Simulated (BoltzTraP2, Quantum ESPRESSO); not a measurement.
# GaN: band edges, effective masses and transport, part 2 of 4

Wanted: the gap, valleys, effective masses and constant-relaxation-time transport of GaN.

Quantum ESPRESSO 7.5; DFT PBEsol, scalar-relativistic, plane waves, PseudoDojo norm-conserving pseudopotentials.

So far, gap on the ground-state mesh (eV): step 2 (a first look on a coarse mesh) 1.95.

The database entry behind the starting cell differs from later determinations by our own check (about 0.3 % short, ideal inner coordinate), so it need not match the best structure at ambient conditions.

**3. Ground state**

The self-consistent density of the unstrained cell, on which its band runs build.

scf.in

```
 &control
    calculation='scf',
    prefix='x',
    outdir='./tmp',
    pseudo_dir='./pseudo',
    tprnfor=.true.,
    tstress=.true.,
 /
 &system
    ibrav=0,
    nat=4,
    ntyp=2,
    ecutwfc=84.0,
    occupations='fixed',
    nbnd=20,
 /
 &electrons
    conv_thr=1.0d-12,
    mixing_beta=0.7,
    electron_maxstep=100,
 /
ATOMIC_SPECIES
 Ga     69.7230  Ga.upf
 N      14.0070  N.upf
CELL_PARAMETERS angstrom
     3.180000000    0.000000000    0.000000000
    -1.590000000    2.753961000    0.000000000
     0.000000000    0.000000000    5.166000000
ATOMIC_POSITIONS crystal
 Ga     0.333333000   0.666667000   0.000000000
 Ga     0.666667000   0.333333000   0.500000000
 N      0.333333000   0.666667000   0.375000000
 N      0.666667000   0.333333000   0.875000000
K_POINTS automatic
 12 12 6 0 0 0
```

Started as:

```
$ OMP_NUM_THREADS=1 mpirun -n 8 pw.x -nk 8 -in scf.in > scf.out
```

The log of the run:

```text
[banner, memory and clock lines left out]
Program PWSCF v.7.5

     Message from routine setup:
     using ibrav=0 with symmetry is DISCOURAGED, use correct ibrav instead

     G-vector sticks info

     bravais-lattice index     =            0
     lattice parameter (alat)  =       6.0093  a.u.
     unit-cell volume          =     305.3064 (a.u.)^3
     number of atoms/cell      =            4
     number of atomic types    =            2
     number of electrons       =        36.00
     number of Kohn-Sham states=           20
     kinetic-energy cutoff     =      84.0000  Ry
     charge density cutoff     =     336.0000  Ry
     scf convergence threshold =      1.0E-12
     mixing beta               =       0.7000
     number of iterations used =            8  plain     mixing
     Exchange-correlation= PBESOL
                           (   1   4  10   8   0   0   0)

     celldm(1)=   6.009329  celldm(2)=   0.000000  celldm(3)=   0.000000
     celldm(4)=   0.000000  celldm(5)=   0.000000  celldm(6)=   0.000000

     crystal axes: (cart. coord. in units of alat)
               a(1) = (   1.000000   0.000000   0.000000 )
               a(2) = (  -0.500000   0.866025   0.000000 )
               a(3) = (   0.000000   0.000000   1.624528 )

     reciprocal axes: (cart. coord. in units 2 pi/alat)
               b(1) = (  1.000000  0.577350 -0.000000 )
               b(2) = (  0.000000  1.154700  0.000000 )
               b(3) = (  0.000000 -0.000000  0.615563 )

     PseudoPot. # 1 for Ga read from file:
     ./pseudo/Ga.upf
     Pseudo is Norm-conserving + core correction, Zval = 13.0
     Using radial grid of 1902 points,  6 beta functions with:
                l(1) =   0
                l(2) =   0
                l(3) =   1
                l(4) =   1
                l(5) =   2
                l(6) =   2

     PseudoPot. # 2 for N  read from file:
     ./pseudo/N.upf
     Pseudo is Norm-conserving + core correction, Zval =  5.0
     Using radial grid of 1058 points,  4 beta functions with:
                l(1) =   0
                l(2) =   0
                l(3) =   1
                l(4) =   1

     atomic species   valence    mass     pseudopotential
     Ga               13.00    69.72300     Ga( 1.00)
     N                 5.00    14.00700     N ( 1.00)

     12 Sym. Ops. (no inversion) found ( 6 have fractional translation)

   Cartesian axes

     site n.     atom                  positions (alat units)
         1        Ga     tau(   1) = (  -0.0000005   0.5773506   0.0000000  )
         2        Ga     tau(   2) = (   0.5000005   0.2886749   0.8122642  )
         3        N      tau(   3) = (  -0.0000005   0.5773506   0.6091981  )
         4        N      tau(   4) = (   0.5000005   0.2886749   1.4214623  )

     number of k points=    76
                       cart. coord. in units 2pi/alat
        k(    1) = (   0.0000000   0.0000000   0.0000000), wk =   0.0023148
        k(    2) = (   0.0000000   0.0000000   0.1025939), wk =   0.0046296
        k(    3) = (   0.0000000   0.0000000   0.2051878), wk =   0.0046296
        k(    4) = (   0.0000000   0.0000000  -0.3077816), wk =   0.0023148
        k(    5) = (   0.0000000   0.0962250   0.0000000), wk =   0.0138889
        k(    6) = (   0.0000000   0.0962250   0.1025939), wk =   0.0277778
        k(    7) = (   0.0000000   0.0962250   0.2051878), wk =   0.0277778
        k(    8) = (   0.0000000   0.0962250  -0.3077816), wk =   0.0138889
        k(    9) = (   0.0000000   0.1924501   0.0000000), wk =   0.0138889
        k(   10) = (   0.0000000   0.1924501   0.1025939), wk =   0.0277778
        k(   11) = (   0.0000000   0.1924501   0.2051878), wk =   0.0277778
        k(   12) = (   0.0000000   0.1924501  -0.3077816), wk =   0.0138889
        k(   13) = (   0.0000000   0.2886751   0.0000000), wk =   0.0138889
        k(   14) = (   0.0000000   0.2886751   0.1025939), wk =   0.0277778
        k(   15) = (   0.0000000   0.2886751   0.2051878), wk =   0.0277778
        k(   16) = (   0.0000000   0.2886751  -0.3077816), wk =   0.0138889
[...]
k(   69) = (   0.2500000   0.5292377   0.0000000), wk =   0.0277778
        k(   70) = (   0.2500000   0.5292377   0.1025939), wk =   0.0555556
        k(   71) = (   0.2500000   0.5292377   0.2051878), wk =   0.0555556
        k(   72) = (   0.2500000   0.5292377  -0.3077816), wk =   0.0277778
        k(   73) = (   0.3333333   0.5773502   0.0000000), wk =   0.0046296
        k(   74) = (   0.3333333   0.5773502   0.1025939), wk =   0.0092593
        k(   75) = (   0.3333333   0.5773502   0.2051878), wk =   0.0092593
        k(   76) = (   0.3333333   0.5773502  -0.3077816), wk =   0.0046296

     Dense  grid:    31863 G-vectors     FFT dimensions: (  36,  36,  60)

     Initial potential from superposition of free atoms

     starting charge      35.9951, renormalised to      36.0000
     Starting wfcs are   26 randomized atomic wfcs

     per-process dynamical memory:    35.1 Mb

     Self-consistent Calculation

     iteration #  1     ecut=    84.00 Ry     beta= 0.70
     Davidson diagonalization with overlap
     ethr =  1.00E-02,  avg # of iterations =  2.6

     total energy              =    -346.47925182 Ry
     estimated scf accuracy    <       0.96096496 Ry

     iteration #  2     ecut=    84.00 Ry     beta= 0.70
     Davidson diagonalization with overlap
     ethr =  2.67E-03,  avg # of iterations =  3.1

     total energy              =    -346.78095239 Ry
     estimated scf accuracy    <       0.84411965 Ry

     iteration #  3     ecut=    84.00 Ry     beta= 0.70
     Davidson diagonalization with overlap
     ethr =  2.34E-03,  avg # of iterations =  2.0

     negative rho (up, down):  1.359E-06 0.000E+00

     total energy              =    -346.90786660 Ry
     estimated scf accuracy    <       0.01393944 Ry

     iteration #  4     ecut=    84.00 Ry     beta= 0.70
     Davidson diagonalization with overlap
     ethr =  3.87E-05,  avg # of iterations =  5.4

     total energy              =    -346.92059339 Ry
     estimated scf accuracy    <       0.03907376 Ry

     iteration #  5     ecut=    84.00 Ry     beta= 0.70
     Davidson diagonalization with overlap
     ethr =  3.87E-05,  avg # of iterations =  2.2

     total energy              =    -346.92306637 Ry
     estimated scf accuracy    <       0.00497519 Ry

     iteration #  6     ecut=    84.00 Ry     beta= 0.70
     Davidson diagonalization with overlap
     ethr =  1.38E-05,  avg # of iterations =  2.1

     total energy              =    -346.92255354 Ry
     estimated scf accuracy    <       0.00216956 Ry

[...]
Davidson diagonalization with overlap
     ethr =  1.00E-13,  avg # of iterations =  1.0

     End of self-consistent calculation

          k = 0.0000 0.0000 0.0000 (  3995 PWs)   bands (ev):

    -5.3738  -4.4490  -2.9003  -2.8792  -2.8792  -2.8163  -2.8162  -2.6280
    -2.6280  -2.5254  -2.5254  -1.2077   3.4605   9.5973   9.5974  10.6062
    10.6683  10.6684  12.6170  14.9216

          k = 0.0000 0.0000 0.1026 (  3971 PWs)   bands (ev):

    -5.2903  -4.4783  -2.8780  -2.8779  -2.8779  -2.8231  -2.8231  -2.6185
    -2.6185  -2.5299  -2.5299  -1.5082   3.9868   9.6656   9.6657   9.7996
    10.5932  10.5932  13.2895  14.9772

          k = 0.0000 0.0000 0.2052 (  3988 PWs)   bands (ev):

    -5.0685  -4.5849  -2.8717  -2.8717  -2.8398  -2.8398  -2.7841  -2.5947
    -2.5947  -2.5439  -2.5439  -2.0825   5.2333   8.3527   9.8547   9.8547
    10.3903  10.3903  14.2774  15.0688

          k = 0.0000 0.0000-0.3078 (  3988 PWs)   bands (ev):

    -4.7960  -4.7960  -2.8584  -2.8584  -2.8584  -2.8583  -2.5670  -2.5670
    -2.5669  -2.5669  -2.5416  -2.5415   6.7700   6.7700  10.1190  10.1190
    10.1190  10.1191  14.9255  14.9255

          k = 0.0000 0.0962 0.0000 (  3975 PWs)   bands (ev):

    -5.3042  -4.4322  -2.8918  -2.8692  -2.8585  -2.8087  -2.8025  -2.6340
    -2.6289  -2.5376  -2.5238  -1.1570   3.5613   9.0747   9.4488  10.0412
    10.5366  10.6070  13.1914  15.3626

          k = 0.0000 0.0962 0.1026 (  3962 PWs)   bands (ev):

    -5.2235  -4.4586  -2.8811  -2.8674  -2.8467  -2.8151  -2.8094  -2.6217
    -2.6194  -2.5437  -2.5287  -1.4514   4.0725   9.1491   9.4907   9.5215
    10.3956  10.5241  13.6792  15.4115

          k = 0.0000 0.0962 0.2052 (  3964 PWs)   bands (ev):

    -5.0103  -4.5560  -2.8666  -2.8603  -2.8332  -2.8265  -2.7658  -2.5956
    -2.5867  -2.5632  -2.5435  -2.0175   5.2820   8.2285   9.3995   9.7234
    10.1002  10.3018  14.5686  15.4744

          k = 0.0000 0.0962-0.3078 (  3978 PWs)   bands (ev):

    -4.7521  -4.7521  -2.8516  -2.8516  -2.8458  -2.8458  -2.6190  -2.6189
    -2.5674  -2.5674  -2.4532  -2.4532   6.7561   6.7562   9.7358   9.7359
    10.0075  10.0075  15.2601  15.2601

          k = 0.0000 0.1925 0.0000 (  3967 PWs)   bands (ev):

[...]
10.3115  10.4277  14.1316  16.2050

          k = 0.0000 0.1925 0.1026 (  3963 PWs)   bands (ev):

[...]
10.1534  10.3275  14.3955  16.2504

          k = 0.0000 0.1925 0.2052 (  3972 PWs)   bands (ev):

[...]
9.6515  10.0622  15.0620  16.2496

          k = 0.0000 0.1925-0.3078 (  3958 PWs)   bands (ev):

[...]
9.7175   9.7175  15.8214  15.8214

          k = 0.0000 0.2887 0.0000 (  3955 PWs)   bands (ev):

[...]
9.9118  10.1737  14.9724  16.5805

          k = 0.0000 0.2887 0.1026 (  3970 PWs)   bands (ev):

[...]
9.8660  10.0554  14.9714  16.6589

          k = 0.0000 0.2887 0.2052 (  3963 PWs)   bands (ev):

[...]
9.4370   9.7459  15.2275  16.5433

          k = 0.0000 0.2887-0.3078 (  3962 PWs)   bands (ev):

[...]
9.3505   9.3505  15.8739  15.8739

          k = 0.0000 0.3849 0.0000 (  3957 PWs)   bands (ev):

[...]
k = 0.0000 0.3849 0.1026 (  3973 PWs)   bands (ev):

[...]
k = 0.0000 0.3849 0.2052 (  3977 PWs)   bands (ev):

[...]
k = 0.0000 0.3849-0.3078 (  3982 PWs)   bands (ev):

[...]
k = 0.0000 0.4811 0.0000 (  3976 PWs)   bands (ev):

[...]
k = 0.0000 0.4811-0.3078 (  3980 PWs)   bands (ev):

[...]
k = 0.0000-0.5774 0.0000 (  3992 PWs)   bands (ev):

[...]
k = 0.0000-0.5774 0.1026 (  3984 PWs)   bands (ev):

[...]
k = 0.0000-0.5774 0.2052 (  3968 PWs)   bands (ev):

[...]
k = 0.0000-0.5774-0.3078 (  3968 PWs)   bands (ev):

[...]
k = 0.0833 0.1443-0.3078 (  3976 PWs)   bands (ev):

[...]
k = 0.0833 0.2406-0.3078 (  3958 PWs)   bands (ev):

[...]
k = 0.0833 0.3368-0.3078 (  3972 PWs)   bands (ev):

[...]
k = 0.0833 0.4330-0.3078 (  3966 PWs)   bands (ev):

[...]
k = 0.0833 0.5292-0.3078 (  3968 PWs)   bands (ev):

[...]
k = 0.1667 0.2887-0.3078 (  3966 PWs)   bands (ev):

[...]
k = 0.1667 0.3849-0.3078 (  3970 PWs)   bands (ev):

[...]
k = 0.1667 0.4811-0.3078 (  3968 PWs)   bands (ev):

[...]
k = 0.1667 0.5774-0.3078 (  3970 PWs)   bands (ev):

[...]
k = 0.2500 0.4330 0.1026 (  3960 PWs)   bands (ev):

[...]
k = 0.2500 0.4330 0.2052 (  3978 PWs)   bands (ev):

[...]
k = 0.2500 0.4330-0.3078 (  3972 PWs)   bands (ev):

[...]
k = 0.2500 0.5292 0.0000 (  3957 PWs)   bands (ev):

[...]
8.1011   8.2251  15.8689  17.9533

          k = 0.2500 0.5292 0.1026 (  3968 PWs)   bands (ev):

[...]
7.9632   8.5027  16.1198  17.7030

          k = 0.2500 0.5292 0.2052 (  3968 PWs)   bands (ev):

[...]
8.4462   9.0627  16.4491  17.2443

          k = 0.2500 0.5292-0.3078 (  3984 PWs)   bands (ev):

[...]
9.1007   9.1008  16.6614  16.6614

          k = 0.3333 0.5774 0.0000 (  3987 PWs)   bands (ev):

    -4.3339  -4.3339  -2.8876  -2.6741  -2.6741  -2.6552  -2.6426  -2.6425
    -2.5941  -2.5457  -0.7767  -0.7766   5.2637   5.2789   5.2789   7.5910
     7.5911   7.9195  15.6659  18.5202

          k = 0.3333 0.5774 0.1026 (  3966 PWs)   bands (ev):

    -4.3222  -4.3222  -2.8688  -2.7086  -2.7086  -2.6576  -2.6147  -2.6147
    -2.5963  -2.5648  -0.7729  -0.7729   4.9957   4.9958   5.4012   7.6698
     8.0284   8.0285  16.0330  18.2326

          k = 0.3333 0.5774 0.2052 (  3969 PWs)   bands (ev):

    -4.2984  -4.2984  -2.8166  -2.7476  -2.7476  -2.6798  -2.6018  -2.5988
    -2.5894  -2.5894  -0.7652  -0.7652   4.5837   4.5837   5.7945   7.0723
     8.7870   8.7871  16.9209  17.5050

          k = 0.3333 0.5774-0.3078 (  3942 PWs)   bands (ev):

    -4.2863  -4.2863  -2.7636  -2.7636  -2.7441  -2.7441  -2.6068  -2.6068
    -2.5806  -2.5806  -0.7613  -0.7613   4.4180   4.4180   6.3866   6.3866
     9.1507   9.1507  17.1007  17.1007

     highest occupied, lowest unoccupied level (ev):    10.6684   12.6170

!    total energy              =    -346.92292872 Ry
     estimated scf accuracy    <          1.3E-14 Ry

     The total energy is the sum of the following terms:
     one-electron contribution =    -104.63314769 Ry
     hartree contribution      =      86.93481576 Ry
     xc contribution           =     -95.21765464 Ry
     ewald contribution        =    -234.00694216 Ry

     convergence has been achieved in  19 iterations

     Forces acting on atoms (cartesian axes, Ry/au):

     atom    1 type  1   force =     0.00000000    0.00000000   -0.00516402
     atom    2 type  1   force =     0.00000000   -0.00000000   -0.00516402
     atom    3 type  2   force =     0.00000000    0.00000000    0.00516402
     atom    4 type  2   force =     0.00000000   -0.00000000    0.00516402

     Total force =     0.010328     Total SCF correction =     0.000000

     Computing stress (Cartesian axis) and pressure

          total   stress  (Ry/bohr**3)                   (kbar)     P=       12.19
   0.00003578  -0.00000000   0.00000000            5.26       -0.00        0.00
  -0.00000000   0.00003578   0.00000000           -0.00        5.26        0.00
   0.00000000   0.00000000   0.00017702            0.00        0.00       26.04

     XML data file, charge density, pseudopotentials, collected wavefunctions
```

Elapsed: 20 s, on 8 MPI ranks of Arm Neoverse V2, shared host; peak memory 0.08 GiB.

This step gave:

```
free energy                  : -4720.1269 eV
energy per atom              : -1180.0317 eV
pressure                     : 1.219 GPa
gap on the ground-state mesh : 1.949 eV
```

Force by atom:

```tsv
atom	x (eV/Å)	y (eV/Å)	z (eV/Å)	size
Ga1	0.000	0.000	-0.133	0.133
Ga2	0.000	0.000	-0.133	0.133
N3	0.000	0.000	0.133	0.133
N4	0.000	0.000	0.133	0.133
```

At this level the gap is 1.95 eV on the k-mesh of the self-consistent run, which can miss the band edges.

(Part 2 of 4 ends here.)

[Launcher and loader lines and one remark on files are left out of these logs.]

[Logs are printed without paths, hosts, clocks, repeated set-up lines and the standing remarks that a program may print on its own settings, such as how far it seeks lower states.]

[Hosts, paths, dates, database ids (printed as entryN), source tags and the programs' standing remarks are cut or masked in the printed files.]
